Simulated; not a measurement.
## Hf_Al (+1) in a 54-atom cell of AlN (F-43m)

How does the lattice of AlN (F-43m) respond to Hf_Al at charge +1, and which states lie at the filling edge? The model is a cell of 54 host atoms with 1 Al taken out and 1 Hf put in.

Method: plane-wave PAW DFT, r2SCAN and PBEsol; relaxation and single points of a defect supercell at fixed charge in a uniform background.

### Step 1. The structure

The cell holds 54 atoms: 26 Al, 27 N and 1 Hf. Cell: a = 9.270 Å, b = 9.270 Å, c = 9.270 Å, α = 60.0°, β = 60.0°, γ = 60.0°. It derives from AlN (space group F-43m). Nearest the centre at fractional (0.333, 0.667, 0.667): Hf35 at 0.00 Å, N30 at 1.89 Å, N34 at 1.89 Å, N18 at 1.89 Å, N36 at 1.89 Å, Al25 at 3.09 Å, Al17 at 3.09 Å, Al5 at 3.09 Å. The cell carries charge +1.

Structure file:

```xyz
54
Lattice="0.0000 6.5546 6.5546 6.5546 0.0000 6.5546 6.5546 6.5546 0.0000" Properties=species:S:1:pos:R:3 pbc="T T T"
Al    0.0000    0.0000    0.0000
N     1.0924    1.0924    1.0924
Al    2.1849    2.1849    0.0000
N     3.2773    3.2773    1.0924
Al    4.3698    4.3698    0.0000
N     5.4622    5.4622    1.0924
Al    2.1849    0.0000    2.1849
N     3.2773    1.0924    3.2773
Al    4.3698    2.1849    2.1849
N     5.4622    3.2773    3.2773
Al    6.5546    4.3698    2.1849
N     7.6471    5.4622    3.2773
Al    4.3698    0.0000    4.3698
N     5.4622    1.0924    5.4622
Al    6.5546    2.1849    4.3698
N     7.6471    3.2773    5.4622
Al    8.7395    4.3698    4.3698
N     9.8320    5.4622    5.4622
Al    0.0000    2.1849    2.1849
N     1.0924    3.2773    3.2773
Al    2.1849    4.3698    2.1849
N     3.2773    5.4622    3.2773
Al    4.3698    6.5546    2.1849
N     5.4622    7.6471    3.2773
Al    2.1849    2.1849    4.3698
N     3.2773    3.2773    5.4622
Al    4.3698    4.3698    4.3698
N     5.4622    5.4622    5.4622
Al    6.5546    6.5546    4.3698
N     7.6471    7.6471    5.4622
Al    4.3698    2.1849    6.5546
N     5.4622    3.2773    7.6471
Al    6.5546    4.3698    6.5546
N     7.6471    5.4622    7.6471
Hf    8.7395    6.5546    6.5546
N     9.8320    7.6471    7.6471
Al    0.0000    4.3698    4.3698
N     1.0924    5.4622    5.4622
Al    2.1849    6.5546    4.3698
N     3.2773    7.6471    5.4622
Al    4.3698    8.7395    4.3698
N     5.4622    9.8320    5.4622
Al    2.1849    4.3698    6.5546
N     3.2773    5.4622    7.6471
Al    4.3698    6.5546    6.5546
N     5.4622    7.6471    7.6471
Al    6.5546    8.7395    6.5546
N     7.6471    9.8320    7.6471
Al    4.3698    4.3698    8.7395
N     5.4622    5.4622    9.8320
Al    6.5546    6.5546    8.7395
N     7.6471    7.6471    9.8320
Al    8.7395    8.7395    8.7395
N     9.8320    9.8320    9.8320
```

Screening for the image-charge correction: ε∞ = 4.64, ε0 = 8.52, computed on the host (DFPT, PBEsol, on the r2SCAN cell), and a cell off the functional's own equilibrium shifts the ionic part.

The cell's shortest repeat is 9.3 Å.

### Step 2. Relaxation, r2SCAN

Each atom starts 0.05 Å or so off its site in a random direction: a symmetric start keeps its symmetry, and would miss off-centre moves and Jahn–Teller distortions. Forces are taken at one point at (¼, ¼, ¼). The cell holds 1 electron fewer than the neutral one, with a uniform background that keeps it neutral on the whole.

The input, qp1.relax/input.yaml:

```yaml
crystal:
  lattice:
    - [0.0, 6.55463774, 6.55463774]
    - [6.55463774, 0.0, 6.55463774]
    - [6.55463774, 6.55463774, 0.0]
  atoms:
    - { symbol: Al, position: [0.0, 0.0, 0.0] }
    - { symbol: "N", position: [0.08333333, 0.08333333, 0.08333333] }
    - { symbol: Al, position: [0.0, 0.0, 0.33333333] }
    - { symbol: "N", position: [0.08333333, 0.08333333, 0.41666667] }
    - { symbol: Al, position: [0.0, 0.0, 0.66666667] }
    - { symbol: "N", position: [0.08333333, 0.08333333, 0.75] }
    - { symbol: Al, position: [0.0, 0.33333333, 0.0] }
    - { symbol: "N", position: [0.08333333, 0.41666667, 0.08333333] }
    - { symbol: Al, position: [0.0, 0.33333333, 0.33333333] }
    - { symbol: "N", position: [0.08333333, 0.41666667, 0.41666667] }
    - { symbol: Al, position: [0.0, 0.33333333, 0.66666667] }
    - { symbol: "N", position: [0.08333333, 0.41666667, 0.75] }
    - { symbol: Al, position: [0.0, 0.66666667, 0.0] }
    - { symbol: "N", position: [0.08333333, 0.75, 0.08333333] }
    - { symbol: Al, position: [0.0, 0.66666667, 0.33333333] }
    - { symbol: "N", position: [0.08333333, 0.75, 0.41666667] }
    - { symbol: Al, position: [0.0, 0.66666667, 0.66666667] }
    - { symbol: "N", position: [0.08333333, 0.75, 0.75] }
    - { symbol: Al, position: [0.33333333, 0.0, 0.0] }
    - { symbol: "N", position: [0.41666667, 0.08333333, 0.08333333] }
    - { symbol: Al, position: [0.33333333, 0.0, 0.33333333] }
    - { symbol: "N", position: [0.41666667, 0.08333333, 0.41666667] }
    - { symbol: Al, position: [0.33333333, 0.0, 0.66666667] }
    - { symbol: "N", position: [0.41666667, 0.08333333, 0.75] }
    - { symbol: Al, position: [0.33333333, 0.33333333, 0.0] }
    - { symbol: "N", position: [0.41666667, 0.41666667, 0.08333333] }
    - { symbol: Al, position: [0.33333333, 0.33333333, 0.33333333] }
    - { symbol: "N", position: [0.41666667, 0.41666667, 0.41666667] }
    - { symbol: Al, position: [0.33333333, 0.33333333, 0.66666667] }
    - { symbol: "N", position: [0.41666667, 0.41666667, 0.75] }
    - { symbol: Al, position: [0.33333333, 0.66666667, 0.0] }
    - { symbol: "N", position: [0.41666667, 0.75, 0.08333333] }
    - { symbol: Al, position: [0.33333333, 0.66666667, 0.33333333] }
    - { symbol: "N", position: [0.41666667, 0.75, 0.41666667] }
    - { symbol: Hf, position: [0.33333333, 0.66666667, 0.66666667] }
    - { symbol: "N", position: [0.41666667, 0.75, 0.75] }
    - { symbol: Al, position: [0.66666667, 0.0, 0.0] }
    - { symbol: "N", position: [0.75, 0.08333333, 0.08333333] }
    - { symbol: Al, position: [0.66666667, 0.0, 0.33333333] }
    - { symbol: "N", position: [0.75, 0.08333333, 0.41666667] }
    - { symbol: Al, position: [0.66666667, 0.0, 0.66666667] }
    - { symbol: "N", position: [0.75, 0.08333333, 0.75] }
    - { symbol: Al, position: [0.66666667, 0.33333333, 0.0] }
    - { symbol: "N", position: [0.75, 0.41666667, 0.08333333] }
    - { symbol: Al, position: [0.66666667, 0.33333333, 0.33333333] }
    - { symbol: "N", position: [0.75, 0.41666667, 0.41666667] }
    - { symbol: Al, position: [0.66666667, 0.33333333, 0.66666667] }
    - { symbol: "N", position: [0.75, 0.41666667, 0.75] }
    - { symbol: Al, position: [0.66666667, 0.66666667, 0.0] }
    - { symbol: "N", position: [0.75, 0.75, 0.08333333] }
    - { symbol: Al, position: [0.66666667, 0.66666667, 0.33333333] }
    - { symbol: "N", position: [0.75, 0.75, 0.41666667] }
    - { symbol: Al, position: [0.66666667, 0.66666667, 0.66666667] }
    - { symbol: "N", position: [0.75, 0.75, 0.75] }
  host:
    repeats: [3, 3, 3]
    atoms:
      - { symbol: Al, position: [0.0, 0.0, 0.0] }
      - { symbol: "N", position: [0.25, 0.25, 0.25] }
total_charge: 1
basis:
  ecutwfc: 500
  xc_grid: 2
hamiltonian:
  xc: r2scan
kpoints:
  mp_grid: { grid: [1, 1, 1], shift: [0.25, 0.25, 0.25] }
scf:
  occupations: { method: fixed }
  max_iter: 100
output:
  forces: true
  charged_corrections:
    epsilon: 4.64
    static_epsilon: 8.52
    defect_position: [0.333333, 0.666667, 0.666667]
relax:
  f_tol: 0.02
  max_steps: 80
  random_displacement: { amplitude: 0.05, seed: 5151 }
checkpoint:
  write: "../qp1.relax.run"
  compress: false
  write_wavefunctions: true
  write_every: 100000
```

Started as:

```sh
> dft run input.yaml --threads 4 --pin off --max-ram 7536MiB --backend cpu --events-out ev --progress --plain --runs-dir out
```

Numbers of over 12 decimals in the logs are rounded to 6 here.

The log of the run:

```text
[... repeated set-up lines and file paths are left out, and long positions are rounded to six places ...]
Engine: dft, aarch64-unknown-linux-gnu
Pseudopotentials: kind: paw
Pseudopotential: Al, paw, valence charge 3, recommended cutoff 500 eV (meta_gga), Al.paw
Pseudopotential: N, paw, valence charge 5, recommended cutoff 500 eV (meta_gga), N.paw
Pseudopotential: Hf, paw, valence charge 26, recommended cutoff 500 eV (meta_gga), Hf.paw
Functional definition: r2SCAN
  parameter k0 = 0.174
  parameter k1 = 0.065
  parameter a1 = 4.9479
  exchange = r2scan_x(k0 = k0, k1 = k1, a1 = a1)
  correlation = r2scan_c
Crystal: 54 atoms, lattice volume = 563.217 Å³
Basis set: ecut = 500 eV, 14331 PW (Γ), exchange–correlation on 144×144×144 points (8 copies of the dense FFT grid, shifted against one another)
Bands: 173, of which v1, the nominal top of the filled ones, is band 119 counted from 1 (118 counted from 0)
Symmetry: 1 space group operations
k-points: 1
Non-local potential: Al, projectors of the file, l = 0: 2, l = 1: 2, l = 2: 1
Non-local potential: N, projectors of the file, l = 0: 2, l = 1: 2, l = 2: 1
Non-local potential: Hf, projectors of the file, l = 0: 3, l = 1: 2, l = 2: 2, l = 3: 3
PAW form: soft (Blöchl's): semilocal exchange-correlation on the pseudo side does not see the compensation charge
PAW frozen core: Al, regenerated for the run's functional (the file was generated under x = pbe(κ = 0.804, μ = 0.219515), c = pbe(β = 0.066725))
PAW frozen core: N, regenerated for the run's functional (the file was generated under x = pbe(κ = 0.804, μ = 0.219515), c = pbe(β = 0.066725))
PAW frozen core: Hf, regenerated for the run's functional (the file was generated under x = pbe(κ = 0.804, μ = 0.219515), c = pbe(β = 0.066725))
PAW one-centre angular grid: Al, 302 points (default); XC on 160 Gauss nodes
PAW one-centre angular grid: N, 302 points (default); XC on 160 Gauss nodes
PAW one-centre angular grid: Hf, 974 points (default); XC on 160 Gauss nodes
Initial density: superposition of atomic densities (neutral atoms scaled as one to the charged cell's electrons: chi_scale 0, normalization atom), corrected by the library's trained network
Initial wavefunctions: pseudopotential atomic-orbital guess
Functional: x = r2scan, c = r2scan; τ floored in thin density (d = 2e-4 eV/Å³)
SCF iter   1: F=—  HF=-40263.373763 eV  |F-HF|=—  |Δ(HF+E_count)|=         —  Δρ=1.52e-2  dr2=1.68e0  dr2_τ=4.86e0  ethr=1.77e-3  ⟨swp⟩=5.0  Hψ=597  notcnv=0  defer=52
preconditioner: auto → Resta (q_TF=auto, 2.363 Å⁻¹)  ε∞=3.7  [insulator: Δε(μ)=4.428 eV  Ē_g=14.418 eV  n_scr=136 (ndim 8)  ℏωp=23.7 eV  f_vac=0.000  ε∞_Penn≈3.7]
SCF iter   2: F=—  HF=-40265.053637 eV  |F-HF|=—  |Δ(HF+E_count)|=    1.68e0  Δρ=6.74e-3  dr2=2.37e-1  dr2_τ=2.43e-2  ethr=7.06e-4  ⟨swp⟩=2.0  Hψ=304  notcnv=0  defer=51
SCF iter   3: F=—  HF=-40265.037667 eV  |F-HF|=—  |Δ(HF+E_count)|=   1.60e-2  Δρ=3.34e-3  dr2=4.26e-2  dr2_τ=3.66e-3  ethr=9.97e-5  ⟨swp⟩=2.0  Hψ=218  notcnv=0  defer=52
SCF iter   4: F=—  HF=-40265.026847 eV  |F-HF|=—  |Δ(HF+E_count)|=   1.08e-2  Δρ=1.35e-3  dr2=6.72e-3  dr2_τ=9.89e-4  ethr=1.79e-5  ⟨swp⟩=3.0  Hψ=251  notcnv=0  defer=52
SCF iter   5: F=—  HF=-40265.027219 eV  |F-HF|=—  |Δ(HF+E_count)|=   3.73e-4  Δρ=3.70e-4  dr2=5.20e-4  dr2_τ=5.29e-5  ethr=2.83e-6  ⟨swp⟩=2.0  Hψ=294  notcnv=0  defer=52
SCF iter   6: F=—  HF=-40265.027323 eV  |F-HF|=—  |Δ(HF+E_count)|=   1.04e-4  Δρ=1.01e-4  dr2=5.22e-5  dr2_τ=1.17e-5  ethr=2.19e-7  ⟨swp⟩=2.0  Hψ=249  notcnv=0  defer=52
SCF iter   7: F=-40265.027317 eV  HF=-40265.027314 eV  |F-HF|=2.22e-6  |Δ(HF+E_count)|=   8.62e-6  Δρ=2.69e-5  dr2=2.99e-6  dr2_τ=4.81e-7  ethr=4.20e-9  ⟨swp⟩=4.0  Hψ=528  notcnv=0
SCF 1 converged in 7 iterations: F = -40265.027317 eV  dr2 = 2.99e-6
  greatest PAW one-centre occupation: 0.998 electrons in one spin orbital (limit 2), on the Hf atom at site 34 (counted from 0), in its partial waves of l = 3
relax step   1: F+E_penalty+E_count = -40265.02731658 eV  Δ(F+E_penalty+E_count) = +0.000e0 eV  max|allowed force component| = 2.376e0 eV/Å  Δτ_max = 0.0000 Å  (7 SCF iters, dr2 threshold 1.00e-5 eV, accepted)
[... the SCF cycles and remarks between the steps are left out from here to the last step ...]
relax step   2: F+E_penalty+E_count = -40266.97720520 eV  Δ(F+E_penalty+E_count) = -1.950e0 eV  max|allowed force component| = 9.384e-1 eV/Å  Δτ_max = 0.1170 Å  (6 SCF iters, dr2 threshold 1.00e-4 eV, accepted)
relax step   3: F+E_penalty+E_count = -40267.10174659 eV  Δ(F+E_penalty+E_count) = -1.245e-1 eV  max|allowed force component| = 1.869e0 eV/Å  Δτ_max = 0.2000 Å  (6 SCF iters, dr2 threshold 5.50e-5 eV, accepted)
relax step   4: F+E_penalty+E_count = -40267.38607553 eV  Δ(F+E_penalty+E_count) = -2.843e-1 eV  max|allowed force component| = 1.393e-1 eV/Å  Δτ_max = 0.1971 Å  (7 SCF iters, dr2 threshold 1.00e-4 eV, accepted)
relax step   5: F+E_penalty+E_count = -40267.38977301 eV  Δ(F+E_penalty+E_count) = -3.697e-3 eV  max|allowed force component| = 4.066e-2 eV/Å  Δτ_max = 0.0063 Å  (5 SCF iters, dr2 threshold 1.21e-6 eV, accepted)
SCF iter   1: F=—  HF=-40267.390343 eV  |F-HF|=—  |Δ(HF+E_count)|=         —  Δρ=1.65e-4  dr2=1.62e-4  dr2_τ=5.72e-4  ethr=7.11e-7  ⟨swp⟩=4.0  Hψ=342  notcnv=0  defer=51
SCF iter   2: F=—  HF=-40267.390312 eV  |F-HF|=—  |Δ(HF+E_count)|=   3.10e-5  Δρ=8.96e-5  dr2=4.67e-5  dr2_τ=1.49e-6  ethr=6.83e-8  ⟨swp⟩=2.0  Hψ=283  notcnv=0  defer=45
SCF iter   3: F=—  HF=-40267.390036 eV  |F-HF|=—  |Δ(HF+E_count)|=   2.76e-4  Δρ=2.74e-5  dr2=3.63e-6  dr2_τ=8.69e-7  ethr=1.96e-8  ⟨swp⟩=2.0  Hψ=246  notcnv=0  defer=45
SCF iter   4: F=—  HF=-40267.390035 eV  |F-HF|=—  |Δ(HF+E_count)|=   3.87e-7  Δρ=9.46e-6  dr2=3.41e-7  dr2_τ=4.38e-8  ethr=1.53e-9  ⟨swp⟩=2.0  Hψ=247  notcnv=0  defer=45
SCF iter   5: F=-40267.390035 eV  HF=-40267.390035 eV  |F-HF|=5.63e-8  |Δ(HF+E_count)|=   3.34e-8  Δρ=4.13e-6  dr2=7.74e-8  dr2_τ=1.12e-8  ethr=4.20e-11  ⟨swp⟩=4.0  Hψ=517  notcnv=0
SCF 6 converged in 5 iterations: F = -40267.390035 eV  dr2 = 7.74e-8
relax step   6: F+E_penalty+E_count = -40267.39003542 eV  Δ(F+E_penalty+E_count) = -2.624e-4 eV  max|allowed force component| = 1.078e-2 eV/Å  Δτ_max = 0.0024 Å  (5 SCF iters, accepted)
NSCF: frozen V_eff on 1 k-points
the band table was solved once a step of the walk had ended and its energy, with any forces and stress, was formed, with the checks that follow a solve (971 applications of the Hamiltonian). They found nothing against the state; [...]
iter 1 solved again at ethr=3.26e-11 eV; its pass at ethr=3.10e-3 eV (dr2=7.75e-8 eV) is discarded
SCF iter   1: F=—  HF=-40267.390035 eV  |F-HF|=—  |Δ(HF+E_count)|=         —  Δρ=4.13e-6  dr2=7.74e-8  dr2_τ=1.12e-8  ethr=3.26e-11  ⟨swp⟩=1.0  Hψ=480  notcnv=0
SCF iter   2: F=-40267.390035 eV  HF=-40267.390035 eV  |F-HF|=1.95e-9  |Δ(HF+E_count)|=   4.69e-9  Δρ=2.22e-6  dr2=2.17e-8  dr2_τ=2.91e-9  ethr=3.25e-11  ⟨swp⟩=4.0  Hψ=457  notcnv=0
SCF 7 converged in 2 iterations: F = -40267.390035 eV  dr2 = 2.17e-8
NSCF: frozen V_eff on 1 k-points
the band table was solved once a step of the walk had ended and its energy, with any forces and stress, was formed, with the checks that follow a solve (671 applications of the Hamiltonian). They found nothing against the state; [...]
SCF converged after 2 iterations
Free energy (F): -40267.390035 eV
Harris-Foulkes:  -40267.390035 eV  (|F-HF|=1.95e-9)
Internal energy: -40267.390035 eV  (E = F + TS)
E sigma→0 (E₀):  -40267.390035 eV
Fermi energy:    7.272755 eV
--- Per-component energies (eV) ---
  E_band       = 168.436929
  E_kinetic    = 4741.022107
  E_local      = -15000.500850  (includes V_loc(G=0)·N_el)
  E_nonlocal   = 208.720844
  E_hartree    = 6361.541537
  E_xc         = -2910.290292
  E_vxc        = -3471.196052  (∫ρ·V_xc dr)
  E_paw        = -22749.233747  (= ΣΔE_a)
  E_vpaw       = 782.231172  (= ΣTr[D̂ρ^β])
  E_aug_tail   = 0.000453  (compensation charges beyond the density's cutoff)
  E_vtau       = 185.080630  (kinetic-family band-sum trace: ∫τ·v_τ [+ j·A + Jᵃ·Aᵃ] dr)
  E_ewald      = -10916.610557
  E_core_change = -2.039531  (= ΣΔE_core)
  E_smearing   = -0.000000  (= −TS)
  E_closure    = -0.000000  (closes the sum)
  E_deformation_potential = 17.838232  (in the stress; not in F)
  Σ components = -40267.390035   (vs F -40267.390035, Δ=0.00e0)
--- Forces (eV/Å), atoms counted from 1 ---
  atom   1  Al     0.00044510     0.00165131     0.00041241
  atom   2  N      0.00067084     0.00064661     0.00048311
  [... 14 atoms left out ...]
  atom  17  Al    -0.00013077     0.00034587    -0.00028516
  atom  18  N     -0.01001675     0.00630024     0.00499967
  [... 10 atoms left out ...]
  atom  29  Al    -0.00028575    -0.00098553    -0.00138322
  atom  30  N      0.00419334    -0.00565835     0.00199479
  [... 2 atoms left out ...]
  atom  33  Al     0.00023121     0.00009619    -0.00128472
  atom  34  N      0.00030854    -0.00016954    -0.00267349
  atom  35  Hf     0.00036330    -0.00314429    -0.00635025
  atom  36  N      0.00707505     0.00733370     0.00819478
  [... 14 atoms left out ...]
  atom  51  Al     0.00176874    -0.00043093    -0.00124915
  [... 1 atom left out ...]
  atom  53  Al     0.00204594    -0.00204129    -0.00325744
  [... 1 atom left out ...]
  max |Σ_I F_I| component: 4.65e-2 eV/Å
--- Charged-cell corrections in eV (Makov–Payne, q = +1.000 e, ε = 8.520) ---
  F (periodic)     = -40267.390035  (uncorrected; the corrections below are reported, never added to it)
  E_corr1          = +0.295549  (monopole, q²α_M/2εL)
  F Makov-Payne    = -40267.094486  (F + E_corr1; no measured alignment; for a localised charge, not one spread in a band: unchecked)
  no potential alignment in this run, which stands beside a crystal: run the host's input off dft write-host-input, and read the two finished runs by dft place-levels (neither reads a slab, a wire or a sheet, whose cell leaves a vacuum)
--- Band table (eV) ---
  k-point 0: bands = ["-54.1187", "-22.4475", "-22.4345", "-22.4341", [... 165 left out ...] "18.6310", "18.8356", "18.8356", "19.0045"]
--- Relaxed structure (6 steps of the walk, 6 accepted, 0 SCFs on fresh bases) ---
  F+E_penalty+E_count = -40267.39003542 eV   max|allowed force component| = 1.078e-2 eV/Å
  atoms:
    - { symbol: Al, position: [-0.000516, 0.000448, 0.000682] }
    - { symbol: N, position: [0.083696, 0.083529, 0.083763] }
    [... 14 atoms left out ...]
    - { symbol: Al, position: [-0.005298, 0.666291, 0.666512] }
    - { symbol: N, position: [0.067009, 0.755926, 0.756113] }
    [... 10 atoms left out ...]
    - { symbol: Al, position: [0.332966, 0.328043, 0.666495] }
    - { symbol: N, position: [0.422596, 0.400375, 0.756076] }
    [... 2 atoms left out ...]
    - { symbol: Al, position: [0.332959, 0.666274, 0.328253] }
    - { symbol: N, position: [0.422576, 0.755871, 0.400600] }
    - { symbol: Hf, position: [0.332558, 0.665892, 0.666088] }
    - { symbol: N, position: [0.421483, 0.754809, 0.755016] }
    [... 14 atoms left out ...]
    - { symbol: Al, position: [0.672724, 0.666155, 0.328833] }
    [... 1 atom left out ...]
    - { symbol: Al, position: [0.671872, 0.666028, 0.666255] }
    [... 1 atom left out ...]
```

Run time: 62 s. Hardware: 4 threads of Arm Neoverse V1, shared host; peak memory 1.3 GiB; 3.9 min of CPU time.

The steps of the relaxation:

| step | energy less that of the first step (eV) | largest force component (eV/Å) |
| --- | --- | --- |
| 1 | 0.0000 | 2.3760 |
| 2 | -1.9499 | 0.9384 |
| 3 | -2.0744 | 1.8688 |
| 4 | -2.3588 | 0.1393 |
| 5 | -2.3625 | 0.0407 |
| 6 | -2.3627 | 0.0108 |

The atoms that moved most (Å, from the sites as typed, ahead of the random displacement, the mean shift of all atoms taken out):

| atom | dx | dy | dz | length |
| --- | --- | --- | --- | --- |
| N18 | 0.077 | -0.069 | -0.069 | 0.124 |
| N30 | -0.069 | 0.076 | -0.069 | 0.124 |
| N34 | -0.069 | -0.069 | 0.076 | 0.124 |
| N36 | 0.062 | 0.062 | 0.062 | 0.108 |
| Al33 | -0.038 | -0.038 | -0.006 | 0.054 |
| Al17 | -0.006 | -0.038 | -0.038 | 0.054 |
| Al29 | -0.038 | -0.006 | -0.038 | 0.054 |
| Al51 | -0.035 | 0.008 | 0.035 | 0.051 |

The largest force component ends at 0.0108 eV/Å, within the tolerance of 0.02 eV/Å. The energy fell by 2.36 eV, counted from the randomly displaced start.

Neighbours of Hf35 at the end:

| atom | distance (Å) |
| --- | --- |
| N34 | 2.010 |
| N30 | 2.010 |
| N18 | 2.010 |
| N36 | 2.019 |
| Al29 | 3.128 |
| Al33 | 3.128 |
| Al17 | 3.128 |
| Al21 | 3.140 |
| Al25 | 3.140 |
| Al13 | 3.140 |
| Al5 | 3.140 |
| Al51 | 3.140 |
| Al47 | 3.140 |
| Al31 | 3.146 |
| Al23 | 3.147 |
| Al53 | 3.147 |

(Part 1 of 3 ends here.)

[Logs are printed without paths, hosts, clocks, repeated set-up lines and the standing remarks that a program may print on its own settings, such as how far it seeks lower states.]

[Hosts, paths, dates, database ids (printed as entryN), source tags and the programs' standing remarks are cut or masked in the printed files.]

[A defect's name tells the site on which it was built; relaxed atoms can leave that site.]

[For some hosts the program warned that the k-mesh of the response run may be too coarse for force constants and the static dielectric constant; such warnings are not shown here.]
